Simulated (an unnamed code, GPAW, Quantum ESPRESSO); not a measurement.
# Simulated XPS, UPS and emission spectra of Mg

What would valence photoemission of Mg look like, and what sets its shape?

Calculated with the unnamed code, Quantum ESPRESSO 7.5 and GPAW 26.7.0; DFT, PBE, plane-wave PAW, default files, scalar-relativistic, in the first sound run; inputs show where later runs differ.

This is a report of a sequence of runs, with most program output left out.

## (1) The starting structure

It takes space group P6_3/mmc (No. 194, hexagonal). The conventional cell has a = 3.177 Å, b = 3.177 Å, c = 10.319 Å, α = 90.00°, β = 90.00°, γ = 120.00°. Nearest to Mg lie 12 Mg at 3.17 to 3.18 Å. Nearest to Mg lie 12 Mg at 3.17 to 3.18 Å.

Coordinates:

```cif
data_structure
_symmetry_space_group_name_H-M 'P 1'
_symmetry_Int_Tables_number 1
_cell_length_a 3.1768
_cell_length_b 3.1768
_cell_length_c 10.3189
_cell_angle_alpha 90.000
_cell_angle_beta 90.000
_cell_angle_gamma 120.000
_cell_volume 90.19
loop_
_atom_site_label
_atom_site_type_symbol
_atom_site_fract_x
_atom_site_fract_y
_atom_site_fract_z
_atom_site_occupancy
Mg1 Mg 0.66667 0.33333 0.75000 1
Mg2 Mg 0.00000 0.00000 0.50000 1
Mg3 Mg 0.33333 0.66667 0.25000 1
Mg4 Mg 0.00000 0.00000 0.00000 1
```

## (2) The base run

First the ground state, then the DOS by atom and shell, which the cross sections turn into spectra. The DOS is taken on a denser mesh than the density.

Input file input.yaml:

```yaml
crystal:
  lattice:
    - [3.1768261656, 0.0, 0.0]
    - [-1.5884130828, 2.7512121628, 0.0]
    - [0.0, 0.0, 10.31886201]
  atoms:
    - { symbol: Mg, position: [0.6666666667, 0.3333333333, 0.75] }
    - { symbol: Mg, position: [0.0, 0.0, 0.5] }
    - { symbol: Mg, position: [0.3333333333, 0.6666666667, 0.25] }
    - { symbol: Mg, position: [0.0, 0.0, 0.0] }
kpoints:
  mp_grid: { grid: [12, 12, 4] }
  band_path:
    path:
      - [[0.0, 0.0, 0.0], [0.5, 0.0, 0.0], [0.333333, 0.333333, 0.0], [0.0, 0.0, 0.0], [0.0, 0.0, 0.5], [0.5, 0.0, 0.5], [0.333333, 0.333333, 0.5], [0.0, 0.0, 0.5]]
      - [[0.5, 0.0, 0.5], [0.5, 0.0, 0.0]]
      - [[0.333333, 0.333333, 0.5], [0.333333, 0.333333, 0.0]]
    npoints: 10
scf:
  occupations: { method: fermi_dirac, width: 0.05 }
  n_extra_bands: 12
hamiltonian:
  xc: pbe
  pseudopotentials: { kind: paw }
output:
  forces: true
  stress: true
  dos:
    projected: true
    de: 0.05
    e_range: [-28, 12]
    nscf_kmesh: { grid: [24, 24, 6] }
  fatbands: true
  write_density: true
  write_potential: true
  elf: true
  volumetric_format: npy
```

Launch:

```
dft run input.yaml --threads 4 --pin off --max-ram 8192MiB --backend cpu --events-out ev --progress --plain --runs-dir out
```

Wall time 7.4 s (4 threads of Arm Neoverse V2, shared host); peak memory 0.59 GiB; 27 s of CPU time.

This step gave:

```yaml
free_energy: -7695.1815 eV
energy_at_zero_smearing: -7695.1733 eV
smearing_term_ts: 0.01638 eV
fermi_energy: 5.742 eV
symmetry_operations: 24
pressure: 0.7383 GPa
zero_of_energy: Fermi level
share_of_occupied_states_in_no_projected_shell: 0.2706 of the occupied states in the window
dos_at_the_fermi_level: 1.602 states/eV/cell
```

Electronic bands along the path, in eV, zero at the Fermi level; # counts the bands kept:

| point | #1 | #2 | #3 | #4 | #5 | #6 | #7 | #8 |
| --- | --- | --- | --- | --- | --- | --- | --- | --- |
| Γ | -7.02 | -5.61 | -5.61 | -1.72 | -1.25 | 5.06 | 5.07 | 11.06 |
| halfway | -5.77 | -4.38 | -4.38 | -0.58 | -0.08 | 3.75 | 4.84 | 5.01 |
| M | -2.17 | -2.16 | -1.10 | -1.07 | -0.52 | -0.48 | 2.77 | 2.94 |
| halfway | -1.78 | -1.76 | -0.72 | -0.70 | -0.12 | -0.10 | 2.58 | 3.15 |
| K | -0.62 | -0.62 | -0.59 | 0.19 | 0.41 | 0.41 | 1.06 | 1.06 |
| halfway | -5.37 | -3.98 | -3.98 | -0.21 | 0.29 | 3.93 | 4.27 | 4.99 |
| Γ | -7.02 | -5.61 | -5.61 | -1.72 | -1.25 | 5.06 | 5.07 | 11.06 |
| halfway | -6.93 | -6.22 | -4.82 | -2.77 | -0.04 | 3.22 | 7.03 | 11.08 |
| A | -6.66 | -6.66 | -3.87 | -3.87 | 1.52 | 1.52 | 9.08 | 9.08 |
| halfway | -5.42 | -5.42 | -2.68 | -2.68 | 2.53 | 2.53 | 4.24 | 4.24 |
| L | -1.89 | -1.89 | -1.77 | -1.77 | 0.68 | 0.68 | 1.13 | 1.13 |
| halfway | -1.51 | -1.51 | -1.38 | -1.38 | 1.04 | 1.04 | 1.46 | 1.46 |
| H | -0.41 | -0.41 | -0.30 | -0.30 | -0.18 | -0.18 | 1.96 | 1.96 |
| halfway | -5.02 | -5.02 | -2.29 | -2.29 | 2.83 | 2.83 | 4.26 | 4.26 |
| A | -6.66 | -6.66 | -3.87 | -3.87 | 1.52 | 1.52 | 9.08 | 9.08 |
| jump to L | -1.89 | -1.89 | -1.77 | -1.77 | 0.68 | 0.68 | 1.13 | 1.13 |
| halfway | -2.09 | -2.08 | -1.45 | -1.42 | -0.01 | 0.02 | 1.96 | 1.97 |
| M | -2.17 | -2.16 | -1.10 | -1.07 | -0.52 | -0.48 | 2.77 | 2.94 |
| jump to H | -0.41 | -0.41 | -0.30 | -0.30 | -0.18 | -0.18 | 1.96 | 1.96 |
| halfway | -0.55 | -0.55 | -0.52 | 0.00 | 0.10 | 0.10 | 1.49 | 1.49 |
| K | -0.62 | -0.62 | -0.59 | 0.19 | 0.41 | 0.41 | 1.06 | 1.06 |

Of the projections kept (Mg s, not projected), the largest for each band there; the rest of the weight can lie on other orbitals:

| point | #1 | #2 | #3 | #4 | #5 | #6 | #7 | #8 |
| --- | --- | --- | --- | --- | --- | --- | --- | --- |
| Γ | Mg s 1.00 | Mg s 0.99 | Mg s 0.99 | not projected 1.00 | Mg s 0.98 | not projected 1.00 | not projected 1.00 | not projected 1.00 |
| M | Mg s 0.57 | Mg s 0.81 | not projected 1.00 | not projected 0.77 | Mg s 0.77 | Mg s 0.94 | not projected 1.00 | not projected 1.00 |
| K | not projected 0.69 | not projected 0.69 | Mg s 0.71 | not projected 1.00 | not projected 1.00 | not projected 1.00 | not projected 0.55 | not projected 0.55 |
| Γ | Mg s 1.00 | Mg s 0.99 | Mg s 0.99 | not projected 1.00 | Mg s 0.98 | not projected 1.00 | not projected 1.00 | not projected 1.00 |
| A | Mg s 1.00 | Mg s 1.00 | Mg s 0.92 | Mg s 0.92 | not projected 0.93 | not projected 0.93 | not projected 1.00 | not projected 1.00 |
| L | not projected 0.56 | not projected 0.56 | Mg s 0.81 | Mg s 0.81 | not projected 0.85 | not projected 0.85 | not projected 0.58 | not projected 0.58 |

The DOS has structure finer than the step of the table below, so its rows give means over 0.5 eV, whole bins alone (the curve runs from -8.47 to 6.83 eV). Peaks (eV: height): total -1.18: 1.82, 0.62: 2.10, 1.73: 2.25, 2.92: 2.34; Mg 3s -2.98: 1.13, 0.53: 0.693; Mg 3p* 1.73: 1.88.

* holds the states left over by the projection beside any projected weight of its own. Table of DOS by E, zero at the Fermi level; means over each step; values in states/eV/cell:

| E (eV) | total | Mg 3s | Mg 3p* |
| --- | --- | --- | --- |
| -7.5 | 0 | 0 | 0 |
| -7.0 | 0.105 | 0.105 | 5.9e-5 |
| -6.5 | 0.428 | 0.427 | 5.6e-4 |
| -6.0 | 0.615 | 0.613 | 0.00199 |
| -5.5 | 0.761 | 0.756 | 0.00536 |
| -5.0 | 0.886 | 0.873 | 0.0124 |
| -4.5 | 0.998 | 0.972 | 0.0261 |
| -4.0 | 1.10 | 1.05 | 0.0513 |
| -3.5 | 1.20 | 1.11 | 0.0949 |
| -3.0 | 1.30 | 1.13 | 0.167 |
| -2.5 | 1.42 | 1.12 | 0.290 |
| -2.0 | 1.54 | 1.05 | 0.494 |
| -1.5 | 1.56 | 0.858 | 0.697 |
| -1.0 | 1.73 | 0.730 | 0.995 |
| -0.5 | 1.53 | 0.542 | 0.992 |
| 0.0 | 1.62 | 0.603 | 1.02 |
| 0.5 | 1.97 | 0.649 | 1.32 |
| 1.0 | 1.85 | 0.412 | 1.43 |
| 1.5 | 1.86 | 0.345 | 1.51 |
| 2.0 | 1.93 | 0.276 | 1.65 |
| 2.5 | 2.02 | 0.316 | 1.71 |
| 3.0 | 2.17 | 0.284 | 1.88 |
| 3.5 | 2.02 | 0.187 | 1.83 |
| 4.0 | 2.14 | 0.205 | 1.94 |
| 4.5 | 2.18 | 0.198 | 1.98 |
| 5.0 | 2.25 | 0.189 | 2.06 |
| 5.5 | 2.36 | 0.171 | 2.19 |
| 6.0 | 2.43 | 0.139 | 2.29 |
| 6.5 | 2.59 | 0.108 | 2.49 |

Sums over each group's atoms; a table of it gives point samples, which can step over narrow peaks. DOS of the group against E, zero at the Fermi level; values in states/eV:

| E (eV) | Mg2: Mg 3s | Mg1: Mg 3s |
| --- | --- | --- |
| -8.43 | 0 | 0 |
| -8.03 | 0 | 0 |
| -7.62 | 0 | 0 |
| -7.22 | 0 | 0 |
| -6.83 | 0.126 | 0.126 |
| -6.42 | 0.232 | 0.232 |
| -6.03 | 0.304 | 0.304 |
| -5.62 | 0.362 | 0.362 |
| -5.22 | 0.412 | 0.412 |
| -4.83 | 0.455 | 0.455 |
| -4.22 | 0.509 | 0.509 |
| -3.83 | 0.538 | 0.538 |
| -3.42 | 0.556 | 0.556 |
| -3.02 | 0.566 | 0.564 |
| -2.62 | 0.562 | 0.559 |
| -2.23 | 0.562 | 0.553 |
| -1.82 | 0.510 | 0.471 |
| -1.43 | 0.414 | 0.427 |
| -1.02 | 0.341 | 0.395 |
| -0.62 | 0.246 | 0.286 |
| -0.23 | 0.270 | 0.288 |
| -0.03 | 0.297 | 0.288 |
| 0.17 | 0.339 | 0.316 |
| 0.57 | 0.357 | 0.310 |
| 0.97 | 0.206 | 0.217 |
| 1.38 | 0.145 | 0.173 |
| 1.77 | 0.183 | 0.167 |
| 2.17 | 0.136 | 0.107 |
| 2.58 | 0.183 | 0.156 |
| 3.17 | 0.122 | 0.106 |
| 3.58 | 0.0926 | 0.0879 |
| 3.98 | 0.0893 | 0.109 |
| 4.38 | 0.0854 | 0.112 |
| 4.78 | 0.0883 | 0.120 |
| 5.17 | 0.0848 | 0.0975 |
| 5.58 | 0.0794 | 0.0885 |
| 5.97 | 0.0723 | 0.0716 |
| 6.38 | 0.0607 | 0.0520 |
| 6.78 | 0.0513 | 0.0395 |

This run's widths, added to any smearing of the DOS itself: Gaussian 0.45 eV, Lorentzian 0.05 eV plus 0.08 an eV of depth. The intensity by binding energy, zero at the Fermi level; values in % of the maximum within 13 eV:

| binding energy (eV) | 21.2 eV | 40.8 eV | 1486.7 eV | 9251.7 eV |
| --- | --- | --- | --- | --- |
| -1.0 | 1.89 | 1.96 | 1.76 | 1.73 |
| -0.5 | 3.90 | 4.24 | 3.43 | 3.30 |
| 0.0 | 40.5 | 46.9 | 32.1 | 29.8 |
| 0.5 | 74.4 | 86.6 | 58.4 | 54.1 |
| 1.0 | 87.2 | 97.9 | 72.9 | 69.0 |
| 1.5 | 92.0 | 97.7 | 83.6 | 81.1 |
| 2.0 | 98.4 | 99.7 | 95.2 | 94.0 |
| 2.5 | 99.2 | 97.2 | 100.0 | 99.8 |
| 3.0 | 95.8 | 91.9 | 99.0 | 99.4 |
| 3.5 | 91.2 | 86.3 | 95.6 | 96.4 |
| 4.0 | 85.0 | 79.8 | 89.8 | 90.8 |
| 4.5 | 77.3 | 72.2 | 82.2 | 83.2 |
| 5.0 | 68.4 | 63.7 | 73.0 | 73.9 |
| 5.5 | 58.2 | 54.1 | 62.2 | 63.0 |
| 6.0 | 46.2 | 42.9 | 49.4 | 50.1 |
| 6.5 | 31.5 | 29.3 | 33.7 | 34.2 |
| 7.0 | 15.0 | 13.9 | 16.0 | 16.2 |
| 7.5 | 5.82 | 5.43 | 6.20 | 6.28 |
| 8.0 | 3.12 | 2.92 | 3.31 | 3.35 |

Maxima picked by a test of local sharpness, so broad peaks and shoulders can be missing; peaks within 0.45 eV of a curve's cut are left out. Valence peaks, by row:

| photon energy (eV) | binding energy (eV) | height (% of the maximum within 13 eV) | main shell | its share (%) |
| --- | --- | --- | --- | --- |
| 21.2 | 2.25 | 100 | Mg 3s | 90.12 |
| 40.8 | 2.1 | 99.99 | Mg 3s | 81.57 |
| 40.8 | 1.2 | 100 | Mg 3s | 63.34 |
| 1487 | 2.55 | 100 | Mg 3s | 98.27 |
| 9252 | 2.65 | 100 | Mg 3s | 99.72 |

Shapes are the site's partial DOS without matrix elements, which overweights lines from ligand s bands. Table of intensity, Mg L2,3 by emission energy less the core level's binding energy, zero at the Fermi level; read off at these points:

| emission energy less the core level's binding energy (eV) | intensity, Mg L2,3 (% of the unpolarised maximum) |
| --- | --- |
| -8.47 | 1.95 |
| -8.18 | 2.48 |
| -7.97 | 2.99 |
| -7.67 | 4.21 |
| -7.38 | 6.71 |
| -7.17 | 10.1 |
| -6.88 | 19.7 |
| -6.58 | 31.4 |
| -6.38 | 38.6 |
| -6.08 | 48.0 |
| -5.78 | 56.2 |
| -5.58 | 61.2 |
| -5.28 | 68.1 |
| -4.97 | 74.4 |
| -4.78 | 78.3 |
| -4.47 | 83.6 |
| -4.17 | 88.3 |
| -3.98 | 91.2 |
| -3.67 | 94.7 |
| -3.38 | 97.5 |
| -3.08 | 99.2 |
| -2.88 | 99.8 |
| -2.58 | 100.0 |
| -2.27 | 99.1 |
| -2.08 | 96.3 |
| -1.77 | 86.9 |
| -1.48 | 79.4 |
| -1.27 | 77.2 |
| -0.97 | 67.4 |
| -0.68 | 55.1 |
| -0.47 | 51.9 |
| -0.17 | 49.8 |
| 0.03 | 25.8 |
| 0.12 | 12.1 |
| 0.33 | 2.52 |
| 0.62 | 1.59 |
| 0.93 | 1.28 |
| 1.12 | 1.13 |
| 1.43 | 0.962 |

Window up to 6.8 eV. Shell moments, by row:

| element | shell | occupied states an atom | centre of occupied part (eV) | rms width of occupied part (eV) | centre up to the window's top (eV) | rms width up to the window's top (eV) |
| --- | --- | --- | --- | --- | --- | --- |
| Mg | 3s | 1.453 | -3.333 | 1.727 | -1.9 | 3.066 |
| Mg | 3p* | 0.5393 | -1.281 | 0.9624 | 3.085 | 2.569 |

Table of broadened DOS, unweighted empty DOS by E, zero at the Fermi level; read off at these points:

| E (eV) | broadened DOS, unweighted empty DOS (states/eV/cell) |
| --- | --- |
| -0.93 | 1.3e-5 |
| -0.62 | 0.00294 |
| -0.23 | 0.247 |
| -0.03 | 0.780 |
| 0.07 | 1.11 |
| 0.47 | 1.91 |
| 0.68 | 1.99 |
| 0.78 | 1.98 |
| 1.07 | 1.80 |
| 1.48 | 1.84 |
| 1.77 | 2.01 |
| 2.08 | 1.91 |
| 2.48 | 2.01 |
| 2.77 | 2.16 |
| 3.17 | 2.07 |
| 3.48 | 2.02 |
| 3.77 | 2.07 |
| 4.17 | 2.19 |
| 4.47 | 2.19 |
| 4.78 | 2.21 |
| 5.17 | 2.28 |
| 5.47 | 2.35 |
| 5.88 | 2.40 |
| 6.17 | 2.49 |

ELF in the ac plane at fractional y = 0.000, with atoms of Mg within 0.2 Å of it. It is the smooth field of the valence electrons, not physical close to the nuclei.

Ten even steps from '0' (0.04) to '9' (0.70), each cell a mean:
```
4453004777400354
2210146777641012
3345677777776543
8888776545677888
9998632101236899
9997410000014799
9998520000025899
9998753222357899
6777777666777777
1112467777764211
4431025777520134
2354003787300453
4453004777400354
2210146777641012
3345677777776543
8888776545677888
9998632101236899
9997410000014799
9998520000025899
9998753222357899
6777777666777777
1112467777764211
4431025777520134
2354003787300453
```
Columns run along a (3.2 Å), rows up along c (10.3 Å). Atoms in or near the plane, at fractional coordinates: Mg at (0.00, 0.50), Mg at (0.00, 0.00).

Valence density in the ac plane at fractional y = 0.000, with atoms of Mg within 0.2 Å of it. It is the smooth field of the valence electrons, not physical close to the nuclei.

Values in e/Å³, 24 rows by 16 columns, each cell a mean:
```
15 11  4  1  0  0  0  0  0  0  0  0  0  1  4 11
 1  1  0  0  0  0  0  0  0  0  0  0  0  0  0  1
 0  0  0  0  0  0  0  0  0  0  0  0  0  0  0  0
 0  0  0  0  0  0  0  0  0  0  0  0  0  0  0  0
 0  0  0  0  0  0  0  0  0  0  0  0  0  0  0  0
 0  0  0  0  0  0  0  0  0  0  0  0  0  0  0  0
 0  0  0  0  0  0  0  0  0  0  0  0  0  0  0  0
 0  0  0  0  0  0  0  0  0  0  0  0  0  0  0  0
 0  0  0  0  0  0  0  0  0  0  0  0  0  0  0  0
 0  0  0  0  0  0  0  0  0  0  0  0  0  0  0  0
 5  3  1  0  0  0  0  0  0  0  0  0  0  0  1  3
26 20  8  1  0  0  0  0  0  0  0  0  0  1  8 20
15 11  4  1  0  0  0  0  0  0  0  0  0  1  4 11
 1  1  0  0  0  0  0  0  0  0  0  0  0  0  0  1
 0  0  0  0  0  0  0  0  0  0  0  0  0  0  0  0
 0  0  0  0  0  0  0  0  0  0  0  0  0  0  0  0
 0  0  0  0  0  0  0  0  0  0  0  0  0  0  0  0
 0  0  0  0  0  0  0  0  0  0  0  0  0  0  0  0
 0  0  0  0  0  0  0  0  0  0  0  0  0  0  0  0
 0  0  0  0  0  0  0  0  0  0  0  0  0  0  0  0
 0  0  0  0  0  0  0  0  0  0  0  0  0  0  0  0
 0  0  0  0  0  0  0  0  0  0  0  0  0  0  0  0
 5  3  1  0  0  0  0  0  0  0  0  0  0  0  1  3
26 20  8  1  0  0  0  0  0  0  0  0  0  1  8 20
```
Columns run along a (3.2 Å), rows up along c (10.3 Å). Atoms in or near the plane, at fractional coordinates: Mg at (0.00, 0.50), Mg at (0.00, 0.00).

Electrostatic potential energy in the ac plane at fractional y = 0.000, with atoms of Mg within 0.2 Å of it. With pseudopotentials it is smooth inside the atoms' cores, unlike the true potential.

Ten even steps from '_' (-60 eV) to '@' (8 eV), each cell a mean:
```
____::**%%@@@@@@@@@@@@@@%%**::__
**####%%@@@@@@@@@@@@@@@@@@%%####
@@@@@@@@@@@@@@@@@@@@@@@@@@@@@@@@
@@@@@@@@@@@@@@@@@@@@@@@@@@@@@@@@
@@@@@@@@@@@@@@@@@@@@@@@@@@@@@@@@
@@@@@@@@@@@@%%%%%%%%%%@@@@@@@@@@
@@@@@@@@@@@@@@%%%%%%@@@@@@@@@@@@
@@@@@@@@@@@@@@@@@@@@@@@@@@@@@@@@
@@@@@@@@@@@@@@@@@@@@@@@@@@@@@@@@
%%%%%%@@@@@@@@@@@@@@@@@@@@@@%%%%
--==++##%%@@@@@@@@@@@@@@%%##++==
______++##%%@@@@@@@@@@%%##++____
____::**%%@@@@@@@@@@@@@@%%**::__
**####%%@@@@@@@@@@@@@@@@@@%%####
@@@@@@@@@@@@@@@@@@@@@@@@@@@@@@@@
@@@@@@@@@@@@@@@@@@@@@@@@@@@@@@@@
@@@@@@@@@@@@@@@@@@@@@@@@@@@@@@@@
@@@@@@@@@@@@%%%%%%%%%%@@@@@@@@@@
@@@@@@@@@@@@@@%%%%%%@@@@@@@@@@@@
@@@@@@@@@@@@@@@@@@@@@@@@@@@@@@@@
@@@@@@@@@@@@@@@@@@@@@@@@@@@@@@@@
%%%%%%@@@@@@@@@@@@@@@@@@@@@@%%%%
--==++##%%@@@@@@@@@@@@@@%%##++==
______++##%%@@@@@@@@@@%%##++____
```
Columns run along a (3.2 Å; values clipped at the 3rd and 97th percentile), rows up along c (10.3 Å). Atoms in or near the plane, at fractional coordinates: Mg at (0.00, 0.50), Mg at (0.00, 0.00).

Recipe: projected DOS times atomic cross section and asymmetry factor (unpolarised light, 54.7° from the beam), occupied states only, Fermi edge at 20 K, a Lorentzian width of 0.05 eV growing by 0.08 eV per eV of binding energy, and a resolution of 0.45 eV. Curves are cut 10 eV under the photon energy, above any shell that the free atom's threshold puts out of reach, or at the lower edge of the window: 8.5 eV at 21.2 eV, 8.5 eV at 40.8 eV, 8.5 eV at 1486.7 eV and 8.5 eV at 9251.7 eV. A star in tables and legends marks shells that hold the states left over by the projection (27.1 % of the filled ones), a stand-in for orbitals that the files don't project on. Matrix elements of the solid and inelastic losses aren't modelled, nor non-dipole terms, which matter above 3 keV.

How the area divides among the shells (%):

| shell | 21.2 eV | 40.8 eV | 1486.7 eV | 9251.7 eV |
| --- | --- | --- | --- | --- |
| Mg 3s | 89.5 | 83.0 | 97.5 | 99.5 |
| Mg 3p* | 10.5 | 17.0 | 2.5 | 0.5 |

At the Fermi level the DOS is 1.60 states/eV a cell.

(Continued in part 2 of 3.)

[Logs are printed without paths, hosts, clocks, repeated set-up lines and the standing remarks that a program may print on its own settings, such as how far it seeks lower states.]

[Hosts, paths, dates, database ids (printed as entryN), source tags and the programs' standing remarks are cut or masked in the printed files.]

[Maps of the electrostatic potential energy from the unnamed code leave out the sawtooth potential of an applied field or a dipole correction, so their vacuum need not be flat; work functions include it.]

[Peak lists hold at most the 14 tallest peaks of each spectrum; further lines can be left out.]
